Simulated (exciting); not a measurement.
Consider Mg3ZnO4, space group R-3m.

```
Zn Mg O
1.0
     1.51280    0.87341    9.85615
    -1.51280    0.87341    9.85615
     0.00000   -1.74683    9.85615
Zn Mg O
1 3 4
Direct
  0.00000 0.00000 0.00000
  0.24978 0.24978 0.24978
  0.50000 0.50000 0.50000
  0.75022 0.75022 0.75022
  0.12507 0.12507 0.12507
  0.37652 0.37652 0.37652
  0.62348 0.62348 0.62348
  0.87493 0.87493 0.87493
```

Absorber: atom 3, with 6 O at 2.14 Å (octahedral, site symmetry -3m). Method: exciting, all-electron LAPW+lo, LDA, exchange and screened direct term (singlet BSE), 3×3×3 shifted k points, 28 conduction bands, |G+q| up to 3 bohr⁻¹, full RPA screening with nempty = 55, Lorentzian half width 0.45 eV.

Predict the Mg K near-edge structure at this level.

Bound core exciton? No bright one: the first bright state (over 5 % of the brightest) lies at 1.08 eV from the Kohn–Sham onset and at 0.33 eV from the lowest bare transition of its own mesh; weaker or dark states reach down to -0.46 eV. Maxima (height): 2.2 eV (1.10), 3.7 eV (0.67), 7.2 eV (0.97), 9.8 eV (1.00) and 13.0 eV (0.24).

Energy from the Kohn–Sham onset, core level to the lowest empty state found on the meshes used; Im ε in relative units:

| E (eV) | Im ε |
| --- | --- |
| -2.5 | 0.03 |
| -2.0 | 0.03 |
| -1.5 | 0.04 |
| -1.0 | 0.05 |
| -0.5 | 0.07 |
| 0.0 | 0.10 |
| 0.5 | 0.15 |
| 1.0 | 0.28 |
| 1.5 | 0.51 |
| 2.0 | 1.03 |
| 2.5 | 1.02 |
| 3.0 | 0.74 |
| 3.5 | 0.65 |
| 4.0 | 0.61 |
| 4.5 | 0.56 |
| 5.0 | 0.51 |
| 5.5 | 0.55 |
| 6.0 | 0.71 |
| 6.5 | 0.85 |
| 7.0 | 0.94 |
| 7.5 | 0.86 |
| 8.0 | 0.75 |
| 8.5 | 0.82 |
| 9.0 | 0.98 |
| 9.5 | 0.98 |
| 10.0 | 0.97 |
| 10.5 | 0.73 |
| 11.0 | 0.46 |
| 11.5 | 0.30 |
| 12.0 | 0.22 |
| 12.5 | 0.22 |
| 13.0 | 0.24 |
| 13.5 | 0.20 |
| 14.0 | 0.16 |
| 14.5 | 0.15 |
| 15.0 | 0.15 |
| 15.5 | 0.16 |
| 16.0 | 0.19 |
| 16.5 | 0.21 |

Binding energies aren't converged on 27 k points, and fine structure above the first lines is partly noise of the mesh. The kernel cutoff is low for a compact core orbital, so the effect of exchange is a lower bound. The zero comes from the unshifted 3×3×3 ground-state mesh; it is exact only where the band minimum lies on that mesh. The structure is a Materials Project entry, computed there, and may be a hypothetical form.

Measured cost of this study's runs, whether or not they are used above (exciting, LDA, LAPW, Mg3ZnO4, 8 atoms, k-mesh 3×3×3), all on 4 MPI ranks of Intel Xeon at 2.70GHz, shared host:

| run | empty bands | runs | wall time |
| --- | --- | --- | --- |
| SCF | – | 2 | 1.8 to 2.4 min each |
| core-level BSE | 28 | 1 | 24 min |

Each time is that of one step. Some steps read the files of earlier runs, which need not all be listed here.

[Banner, clock and machine lines of the logs are left out without a mark of their own.]

[Logs are printed without paths, hosts, clocks, repeated set-up lines and the standing remarks that a program may print on its own settings, such as how far it seeks lower states.]

[Hosts, paths, dates, database ids (printed as entryN), source tags and the programs' standing remarks are cut or masked in the printed files.]
